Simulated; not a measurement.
# Angle-resolved view of the (100) face of fcc Ni (8-atom slab)

Aim: the bands that angle-resolved photoemission would see on the (100) face of fcc Ni (8-atom slab), and the vacuum level.

From the literature, measured:
- Work function, clean Ni(100): 5.2 eV (UPS, spectrum width with He I; sputtered and annealed single crystal in ultra high vacuum). “Adsorption of Carbon Dioxide on Mono-Layer Thick Oxidized Samarium Films on Ni(100)”, 2021, pmc:8401028.

Main program and level: unnamed code; DFT, PBEsol, plane-wave PAW, default files, scalar-relativistic.

## (1) Set-up

The structure is cubic, space group Fm-3m (No. 225). The conventional cell has a = 3.524 Å, b = 3.524 Å, c = 3.524 Å, α = 90.00°, β = 90.00°, γ = 90.00°. Nearest to Ni lie 12 Ni at 2.49 Å.

## (2) The crystal that the slab is cut from

The crystal itself, as given and without relaxation, is the reference for what the surface changes.

Contents of input.yaml:

```yaml
crystal:
  lattice:
    - [0.0, 1.761935, 1.761935]
    - [1.761935, 0.0, 1.761935]
    - [1.761935, 1.761935, 0.0]
  atoms:
    - { symbol: Ni, position: [0.0, 0.0, 0.0], spin: 1.0 }
magnetization:
  spin_polarized: true
kpoints:
  mp_grid: { grid: [12, 12, 12] }
scf:
  occupations: { method: fermi_dirac, width: 0.05 }
  n_extra_bands: 4
hamiltonian:
  xc: pbesol
  pseudopotentials: { kind: paw }
output:
  forces: true
  stress: true
```

Started as:

```
$ dft run input.yaml --threads 4 --pin off --max-ram 12288MiB --backend cpu --events-out ev --progress --plain --runs-dir out
```

Numbers of over 12 decimals in the logs are rounded to 6 here.

Log:

```text
Warning: the band count 13 (scf.n_extra_bands) hosts the net moment |M| = 1.0000 μB (N_el = 18) but caps the reachable moment at 2·n_bands − N_el = 8.0000 μB, below the 14 bands that the automatic rule leaves for it — a moment growing past the seed, or the majority channel's smearing tail, pins there with fewer empty majority states than that count leaves; raise or omit scf.n_extra_bands unless the cap is intended
scf.n_extra_bands = 4 over 9 filled bands (N_el = 18.0): the run solves 13 bands
Engine: dft, aarch64-unknown-linux-gnu
Pseudopotentials: kind: paw
Pseudopotential: Ni, paw, valence charge 18, recommended cutoff 420 eV (normal), Ni.paw
Functional definition: PBEsol
  exchange = pbesol_x
  correlation = pbesol_c
Crystal: 1 atoms, lattice volume = 10.940 Å³
Basis set: ecut = 420 eV, 181 PW (Γ), exchange–correlation on 36×36×36 points (8 copies of the dense FFT grid, shifted against one another)
Bands: 13, of which v1, the nominal top of the filled ones, is band 9 counted from 1 (8 counted from 0)
Symmetry: 48 space group operations
Space group: Fm-3m (ITA 225), of the structure as read, at distance tolerance 2.2e-5 Å
Magnetic group: BNS 225.116 (UNI 1618), of the structure as read, at distance tolerance 2.2e-5 Å
k-points: 72 of 1728
Non-local potential: Ni, projectors of the file, l = 0: 3, l = 1: 2, l = 2: 3, l = 3: 1
PAW form: soft (Blöchl's): semilocal exchange-correlation on the pseudo side does not see the compensation charge
PAW frozen core: Ni, regenerated for the run's functional, and the local potential with it (the file was generated under x = pbe(κ = 0.804, μ = 0.219515), c = pbe(β = 0.066725))
PAW one-centre angular grid: Ni, 590 points (default); XC on 64 Gauss nodes
Initial density: superposition of atomic densities (chi_scale 0.1, normalization cell)
Starting moments: Σ|m| = 1 μB on 1 of 1 site
Initial wavefunctions: pseudopotential atomic-orbital guess
Functional: x = pbesol(κ = 0.804, μ = 0.123457), c = pbesol(β = 0.046)
SCF iter   1: F=—  HF=-5804.380955 eV  |F-HF|=—  |Δ(HF+E_count)|=         —  Δρ=6.39e-2 (↑5.55e-2 ↓6.39e-2)  dr2=9.09e-1  dr2_m=9.44e-3  M=0.842 μB ∫|m|=0.901 μB  β_m=0.30  ethr=3.10e-3  ⟨swp⟩=5.6  Hψ=9802  notcnv=0
Mixer restart at iter 1: flushing history
preconditioner: auto → none  [metal: Δε(μ)=0.016 eV  Ē_g=13.275 eV  σ=0.050 eV  W_gap=0.08  n_scr=0 (ndim 8)  ℏωp=35.5 eV  f_vac=0.000  D(μ)=1.30/eV (n_scr^D=14)]
SCF iter   2: F=—  HF=-5804.111704 eV  |F-HF|=—  |Δ(HF+E_count)|=   2.69e-1  Δρ=4.36e-2 (↑3.41e-2 ↓4.36e-2)  dr2=2.95e-1  dr2_m=9.34e-3  M=0.790 μB ∫|m|=0.849 μB  β_m=0.25  ethr=3.10e-3  ⟨swp⟩=2.8  Hψ=4450  notcnv=0
SCF iter   3: F=—  HF=-5804.293921 eV  |F-HF|=—  |Δ(HF+E_count)|=   1.82e-1  Δρ=1.72e-2 (↑1.15e-2 ↓1.72e-2)  dr2=2.38e-2  dr2_m=5.32e-3  M=0.802 μB ∫|m|=0.862 μB  β_m=0.62  ethr=1.64e-3  ⟨swp⟩=2.3  Hψ=3228  notcnv=0
SCF iter   4: F=—  HF=-5804.887739 eV  |F-HF|=—  |Δ(HF+E_count)|=   5.94e-1  Δρ=3.02e-2 (↑8.32e-3 ↓3.02e-2)  dr2=8.47e-2  dr2_m=1.62e-2  M=0.712 μB ∫|m|=0.795 μB  β_m=0.62  ethr=1.32e-4  ⟨swp⟩=2.4  Hψ=3798  notcnv=0
SCF iter   5: F=—  HF=-5804.935960 eV  |F-HF|=—  |Δ(HF+E_count)|=   4.82e-2  Δρ=1.89e-2 (↑6.13e-3 ↓1.89e-2)  dr2=3.73e-2  dr2_m=5.21e-3  M=0.703 μB ∫|m|=0.788 μB  β_m=0.81  ethr=1.32e-4  ⟨swp⟩=2.1  Hψ=3390  notcnv=0
SCF iter   6: F=—  HF=-5804.960459 eV  |F-HF|=—  |Δ(HF+E_count)|=   2.45e-2  Δρ=1.33e-3 (↑7.63e-4 ↓1.33e-3)  dr2=2.82e-4  dr2_m=8.73e-6  M=0.689 μB ∫|m|=0.778 μB  β_m=0.91  ethr=1.32e-4  ⟨swp⟩=2.1  Hψ=3238  notcnv=0
SCF iter   7: F=—  HF=-5804.960563 eV  |F-HF|=—  |Δ(HF+E_count)|=   1.04e-4  Δρ=2.77e-4 (↑1.84e-4 ↓2.77e-4)  dr2=1.46e-5  dr2_m=2.63e-7  M=0.688 μB ∫|m|=0.777 μB  β_m=0.95  ethr=1.56e-6  ⟨swp⟩=2.4  Hψ=3660  notcnv=0
SCF iter   8: F=—  HF=-5804.960565 eV  |F-HF|=—  |Δ(HF+E_count)|=   2.14e-6  Δρ=5.42e-5 (↑5.42e-5 ↓3.55e-5)  dr2=4.36e-7  dr2_m=1.20e-8  M=0.688 μB ∫|m|=0.777 μB  β_m=0.93  ethr=8.12e-8  ⟨swp⟩=2.0  Hψ=2419  notcnv=0
SCF iter   9: F=—  HF=-5804.960565 eV  |F-HF|=—  |Δ(HF+E_count)|=   8.61e-8  Δρ=1.72e-5 (↑1.03e-5 ↓1.72e-5)  dr2=4.56e-9  dr2_m=1.85e-8  M=0.688 μB ∫|m|=0.777 μB  β_m=0.96  ethr=2.42e-9  ⟨swp⟩=2.2  Hψ=2611  notcnv=0
SCF iter  10: F=-5804.960565 eV  HF=-5804.960565 eV  |F-HF|=3.36e-10  |Δ(HF+E_count)|=   4.45e-9  Δρ=1.92e-6 (↑1.92e-6 ↓6.35e-7)  dr2=4.02e-10  dr2_m=4.69e-11  M=0.688 μB ∫|m|=0.777 μB  ethr=2.54e-11  ⟨swp⟩=1.6  Hψ=5682  notcnv=0
SCF 1 converged in 10 iterations: F = -5804.960565 eV  dr2 = 4.02e-10
  greatest PAW one-centre occupation: 1.001 electrons in one spin orbital (limit 2), on the Ni atom at site 0 (counted from 0), in its partial waves of l = 1
SCF converged after 10 iterations
Magnetization: 0.6882 μB (9.3441 up, 8.6559 down)
Absolute magnetization: 0.7778 μB (∫|ρ↑−ρ↓|, with the PAW one-centre terms)
Spin contamination: 0.0070 ħ² per cell (⟨S²⟩ above its minimum at these occupations)
Per-site moments (μB) at R_I (Å): [(0.726456, 1.027848)]
Free energy (F): -5804.960565 eV
Harris-Foulkes:  -5804.960565 eV  (|F-HF|=3.36e-10)
Internal energy: -5804.946379 eV  (E = F + TS)
E sigma→0 (E₀):  -5804.953472 eV
Entropy (-TS):   -0.014186 eV (-14.186 meV/atom)
Fermi energy:    17.876852 eV
--- Per-component energies (eV) ---
  E_band       = -288.290753
  E_kinetic    = 282.047333
  E_local      = -3444.118255  (includes V_loc(G=0)·N_el)
  E_nonlocal   = 636.205974
  E_hartree    = 1434.648920
  E_xc         = -84.329705
  E_vxc        = -109.130678  (∫ρ·V_xc dr)
  E_paw        = -1594.497062  (= ΣΔE_a)
  E_vpaw       = -522.592002  (= ΣTr[D̂ρ^β])
  E_aug_tail   = 0.000572  (compensation charges beyond the density's cutoff)
  E_ewald      = -3035.101444
  E_core_change = 0.197289  (= ΣΔE_core)
  E_smearing   = -0.014186  (= −TS)
  E_closure    = -0.000000  (closes the sum)
  Σ components = -5804.960565   (vs F -5804.960565, Δ=0.00e0)
--- Forces (eV/Å), atoms counted from 1 ---
  atom   1  Ni    -0.00000000     0.00000000     0.00000000
  max |Σ_I F_I| component: 6.57e-32 eV/Å
--- Stress (GPa, compression-positive) ---
      -10.190924      -0.000000      -0.000000
        0.000000     -10.190924       0.000000
        0.000000       0.000000     -10.190924
  P = ⅓ Tr σ = -10.1909 GPa (-101.909 kbar)
```

The job ended after 4.8 s (4 threads of Arm Neoverse V1, shared host; peak memory 0.3 GiB; 4.8 s of CPU time).

Reading the cycles: dr2 is the Hartree energy of the density residual (eV), the measure of convergence; HF is the Harris–Foulkes estimate of the energy, which meets the free energy F at convergence.

This step gave:

```
free energy             : -5804.9606 eV
energy at zero smearing : -5804.9535 eV
smearing term TS        : 0.01419 eV
Fermi energy            : 17.88 eV
magnetization           : 0.6882 μB
absolute magnetization  : 0.7778 μB
site moments            : 0.7265 μB
symmetry operations     : 48
pressure                : -10.19 GPa
```

At this lattice the functional leaves a pressure of -10.2 GPa, which narrows the bands against the functional's own equilibrium.

The run ends at a pressure of -10.19 GPa.

## (3) Relaxation

System of this step: Ni. The cell holds 8 atoms: 8 Ni. Cell: a = 2.492 Å, b = 3.524 Å, c = 25.334 Å, α = 90.0°, β = 90.0°, γ = 135.0°. It derives from Ni. How the cell was made: stoichiometric; both faces alike. Regions: L1, 1 atom (1 Ni); L2, 1 atom (1 Ni); L3, 1 atom (1 Ni); mid, 2 atoms (2 Ni); rest, 3 atoms (3 Ni). Vacuum lies along c.

The cut or typed positions aren't at rest, and spectra shift with geometry, so the relaxation comes first. 2 atoms are held to stand for the bulk.

Contents of input.yaml:

```yaml
crystal:
  lattice:
    - [2.491752373, 0.0, 0.0]
    - [-2.491752373, 2.491752373, 0.0]
    - [0.0, 0.0, 25.333545]
  atoms:
    - { symbol: Ni, position: [1.0, 1.0, 0.743423196], spin: 1.0 }
    - { symbol: Ni, position: [1.0, 0.5, 0.673873712], spin: 1.0 }
    - { symbol: Ni, position: [1.0, 1.0, 0.604324227], spin: 1.0 }
    - { symbol: Ni, position: [1.0, 0.5, 0.534774742], spin: 1.0 }
    - { symbol: Ni, position: [1.0, 1.0, 0.465225258], spin: 1.0 }
    - { symbol: Ni, position: [1.0, 0.5, 0.395675773], spin: 1.0 }
    - { symbol: Ni, position: [1.0, 1.0, 0.326126288], spin: 1.0 }
    - { symbol: Ni, position: [1.0, 0.5, 0.256576804], spin: 1.0 }
magnetization:
  spin_polarized: true
kpoints:
  mp_grid: { grid: [16, 16, 1] }
scf:
  occupations: { method: fermi_dirac, width: 0.05 }
  n_extra_bands: 8
hamiltonian:
  xc: pbesol
  pseudopotentials: { kind: paw }
output:
  forces: true
  write_potential: true
  volumetric_format: []
relax:
  f_tol: 0.03
  max_steps: 45
  constraints: [{ sites: [3, 4] }]
```

Log:

```text
[...]
Crystal: 8 atoms, lattice volume = 157.292 Å³
Basis set: ecut = 420 eV, 3053 PW (Γ), exchange–correlation on 36×48×360 points (8 copies of the dense FFT grid, shifted against one another)
Bands: 80, of which v1, the nominal top of the filled ones, is band 72 counted from 1 (71 counted from 0)
Symmetry: 16 space group operations
[...]
k-points: 45 of 256
[...]
Starting moments: Σ|m| = 8 μB on 8 of 8 sites
[...]
SCF iter   1: F=—  HF=-46429.929500 eV  |F-HF|=—  |Δ(HF+E_count)|=         —  Δρ=3.02e-2 (↑1.64e-2 ↓3.02e-2)  dr2=7.33e0  dr2_m=2.02e-1  M=7.463 μB ∫|m|=7.781 μB  β_m=0.30  ethr=3.10e-3  ⟨swp⟩=6.7  Hψ=30443  notcnv=0
[...]
spin=Collinear: LDOS preconditioning applied to the charge; magnetization (m = ρ↑ − ρ↓) channel mixes plain (no charge-response kernel on spin).
SCF iter   2: F=—  HF=-46430.851686 eV  |F-HF|=—  |Δ(HF+E_count)|=   9.22e-1  Δρ=1.34e-2 (↑1.34e-2 ↓1.09e-2)  dr2=7.78e-1  dr2_m=5.59e-2  M=7.082 μB ∫|m|=7.529 μB  β_m=0.31  ethr=3.10e-3  ⟨swp⟩=2.3  Hψ=12623  notcnv=0  defer=34
[...]
SCF iter  12: F=-46437.580109 eV  HF=-46437.580119 eV  |F-HF|=1.00e-5  |Δ(HF+E_count)|=   2.10e-6  Δρ=6.34e-5 (↑1.83e-5 ↓6.34e-5)  dr2=1.15e-5  dr2_m=1.00e-6  M=5.267 μB ∫|m|=5.983 μB  ethr=5.44e-9  ⟨swp⟩=9.6  Hψ=66034  notcnv=0
SCF 1 converged in 12 iterations: F = -46437.580109 eV  dr2 = 1.15e-5
[...]
relax step   1: F+E_penalty+E_count = -46437.58010902 eV  Δ(F+E_penalty+E_count) = +0.000e0 eV  max|allowed force component| = 7.382e-1 eV/Å  Δτ_max = 0.0000 Å  (12 SCF iters, dr2 threshold 2.25e-5 eV, accepted)
[...]
Starting moments: Σ|m| = 8 μB on 8 of 8 sites; this step starts from the density that it was given
[...]
iter 1 solved again at ethr=2.99e-4 eV; its pass at ethr=3.10e-3 eV (dr2=4.30e-1 eV) is discarded
[...]
SCF iter   8: F=-46437.679825 eV  HF=-46437.679857 eV  |F-HF|=3.24e-5  |Δ(HF+E_count)|=   1.45e-5  Δρ=9.14e-5 (↑3.46e-5 ↓9.14e-5)  dr2=3.40e-5  dr2_m=1.62e-6  M=5.237 μB ∫|m|=5.936 μB  ethr=2.37e-8  ⟨swp⟩=10.5  Hψ=69426  notcnv=0
SCF 2 converged in 8 iterations: F = -46437.679825 eV  dr2 = 3.40e-5
relax step   2: F+E_penalty+E_count = -46437.67982475 eV  Δ(F+E_penalty+E_count) = -9.972e-2 eV  max|allowed force component| = 4.715e-1 eV/Å  Δτ_max = 0.1091 Å  (8 SCF iters, dr2 threshold 3.41e-5 eV, accepted)
[...]
SCF iter   9: F=-46437.734385 eV  HF=-46437.734389 eV  |F-HF|=3.89e-6  |Δ(HF+E_count)|=   2.08e-6  Δρ=3.03e-5 (↑1.35e-5 ↓3.03e-5)  dr2=4.56e-6  dr2_m=2.05e-7  M=5.176 μB ∫|m|=5.849 μB  ethr=9.65e-9  ⟨swp⟩=10.8  Hψ=68710  notcnv=0
SCF 3 converged in 9 iterations: F = -46437.734385 eV  dr2 = 4.56e-6
[...]
relax step   3: F+E_penalty+E_count = -46437.73438481 eV  Δ(F+E_penalty+E_count) = -5.456e-2 eV  max|allowed force component| = 6.238e-2 eV/Å  Δτ_max = 0.1618 Å  (9 SCF iters, dr2 threshold 1.39e-5 eV, accepted)
SCF iter   1: F=—  HF=-46437.735470 eV  |F-HF|=—  |Δ(HF+E_count)|=         —  Δρ=7.83e-4 (↑4.12e-4 ↓7.83e-4)  dr2=4.32e-3  dr2_m=1.54e-4  M=5.175 μB ∫|m|=5.850 μB  β_m=0.65  ethr=4.23e-5  ⟨swp⟩=4.0  Hψ=14814  notcnv=0  defer=58
[...]
SCF iter  13: F=-46437.735029 eV  HF=-46437.735029 eV  |F-HF|=7.05e-8  |Δ(HF+E_count)|=  2.91e-10  Δρ=3.13e-6 (↑5.21e-7 ↓3.13e-6)  dr2=7.16e-8  dr2_m=2.52e-9  M=5.182 μB ∫|m|=5.857 μB  ethr=5.81e-11  ⟨swp⟩=7.0  Hψ=44901  notcnv=0
SCF 4 converged in 13 iterations: F = -46437.735029 eV  dr2 = 7.16e-8
relax step   4: F+E_penalty+E_count = -46437.73502930 eV  Δ(F+E_penalty+E_count) = -6.445e-4 eV  max|allowed force component| = 6.194e-4 eV/Å  Δτ_max = 0.0141 Å  (13 SCF iters, accepted)
NSCF: frozen V_eff on 45 k-points
the band table was solved once a step of the walk had ended and its energy, with any forces and stress, was formed, with the checks that follow a solve (32160 applications of the Hamiltonian). They found nothing against the state; the energy, forces and stress were not computed again (output.eigenvalues in the input reference)
WARN: The output density's exchange-correlation potential varies sharply where the density is thin. Do not read a vacuum level from v_tot or v_xc, or from such a field of the output density. On a cell that repeats whose density bears no net charge and no dipole along the vacuum's axis use v_es (v_loc + v_h of the components); under efield.dipole_correction with no amplitude use v_es + v_field, which holds any externa [...]
SCF converged after 13 iterations
Magnetization: 5.1815 μB (74.5908 up, 69.4092 down)
Absolute magnetization: 5.8626 μB (∫|ρ↑−ρ↓|, with the PAW one-centre terms)
[...]
Per-site moments (μB) at R_I (Å): [(0.749867, 0.989522), (0.677584, 0.989522), (0.667025, 1.007328), (0.645708, 1.007328), (0.645708, 1.007328), (0.667025, 1.007328), (0.677584, 0.989522), (0.749867, 0.989522)]
Free energy (F): -46437.735029 eV
[...]
Internal energy: -46437.622184 eV  (E = F + TS)
E sigma→0 (E₀):  -46437.678607 eV
Entropy (-TS):   -0.112845 eV (-14.106 meV/atom)
Fermi energy:    7.772188 eV
[...]
--- Forces (eV/Å), atoms counted from 1 ---
  atom   1  Ni     0.00000000    -0.00000000    -0.00059190
  atom   2  Ni    -0.00000000    -0.00000000    -0.00059667
  atom   3  Ni     0.00000000    -0.00000000     0.00061945
  atom   4  Ni     0.00000000    -0.00000000    -0.34840271
  atom   5  Ni     0.00000000    -0.00000000     0.34840271
  atom   6  Ni     0.00000000    -0.00000000    -0.00061945
  atom   7  Ni    -0.00000000    -0.00000000     0.00059667
  atom   8  Ni     0.00000000    -0.00000000     0.00059190
  max |Σ_I F_I| component: 4.88e-17 eV/Å
--- Band table (eV; the first three rows and the last of 90) ---
  k-point 0 ↑: bands = [... 68 lower, 6.8601, 6.8601, 6.9511, 7.0954, 7.1404, 7.1404, 7.1763, 7.2167, ... 4 higher]
  k-point 1 ↑: bands = [... 68 lower, 6.7824, 6.8890, 7.0153, 7.0159, 7.1023, 7.1462, 7.1519, 7.1587, ... 4 higher]
  k-point 2 ↑: bands = [... 68 lower, 6.7360, 6.7564, 6.7971, 6.9634, 6.9995, 7.0956, 7.1777, 7.2686, ... 4 higher]
  k-point 44 ↓: bands = [... 68 lower, 8.1159, 8.1159, 8.3736, 8.3736, 10.3617, 10.3617, 11.4838, 11.4838, ... 4 higher]
--- Relaxed structure (4 steps of the walk, 4 accepted, 0 SCFs on fresh bases) ---
  F+E_penalty+E_count = -46437.73502930 eV   max|allowed force component| = 6.194e-4 eV/Å
  atoms:
    - { symbol: Ni, position: [1.000000, 1.000000, 0.733288] }
    - { symbol: Ni, position: [1.000000, 0.500000, 0.669029] }
    - { symbol: Ni, position: [1.000000, 1.000000, 0.601518] }
    - { symbol: Ni, position: [1.000000, 0.500000, 0.534774742] }
    - { symbol: Ni, position: [1.000000, 1.000000, 0.465225258] }
    - { symbol: Ni, position: [1.000000, 0.500000, 0.398482] }
    - { symbol: Ni, position: [1.000000, 1.000000, 0.330971] }
    - { symbol: Ni, position: [1.000000, 0.500000, 0.266712] }
```

It took 2.3 min on 4 threads; peak memory 1.2 GiB; 8 min of CPU time.

Relaxation path:

```csv
step,energy less that of the first step (eV),largest force component (eV/Å)
1,0.0000,0.7382
2,-0.0997,0.4715
3,-0.1543,0.0624
4,-0.1549,0.0006
```

Forces are held to the 16 operations that the run works with; a distortion that breaks them can't arise in this run.

The atoms that moved most (Å):

```csv
atom,dx,dy,dz,length
Ni1,0.000,0.000,-0.257,0.257
Ni8,0.000,0.000,0.257,0.257
Ni7,0.000,0.000,0.123,0.123
Ni2,0.000,0.000,-0.123,0.123
Ni3,0.000,0.000,-0.071,0.071
Ni6,0.000,0.000,0.071,0.071
```

Numbers from this step:

- free energy: -46437.7350 eV
- energy at zero smearing: -46437.6786 eV
- smearing term TS: 0.1128 eV
- Fermi energy: 7.772 eV
- magnetization: 5.182 μB
- absolute magnetization: 5.863 μB
- site moments: 0.7499, 0.6776, 0.6670, 0.6457, 0.6457, 0.6670, 0.6776, 0.7499 μB
- symmetry operations: 16
- work function, upper face: 5.024 eV
- work function, lower face: 5.024 eV

The relaxation ends 19 meV an atom lower, with a largest force component of 6.2e-4 eV/Å on the free atoms.

(Part 1 of 2 ends here.)

[Logs are printed without paths, hosts, clocks, repeated set-up lines and the standing remarks that a program may print on its own settings, such as how far it seeks lower states.]

[Hosts, paths, dates, database ids (printed as entryN), source tags and the programs' standing remarks are cut or masked in the printed files.]

[Maps of the electrostatic potential energy from the program leave out the sawtooth potential of an applied field or a dipole correction, so their vacuum need not be flat; work functions include it.]
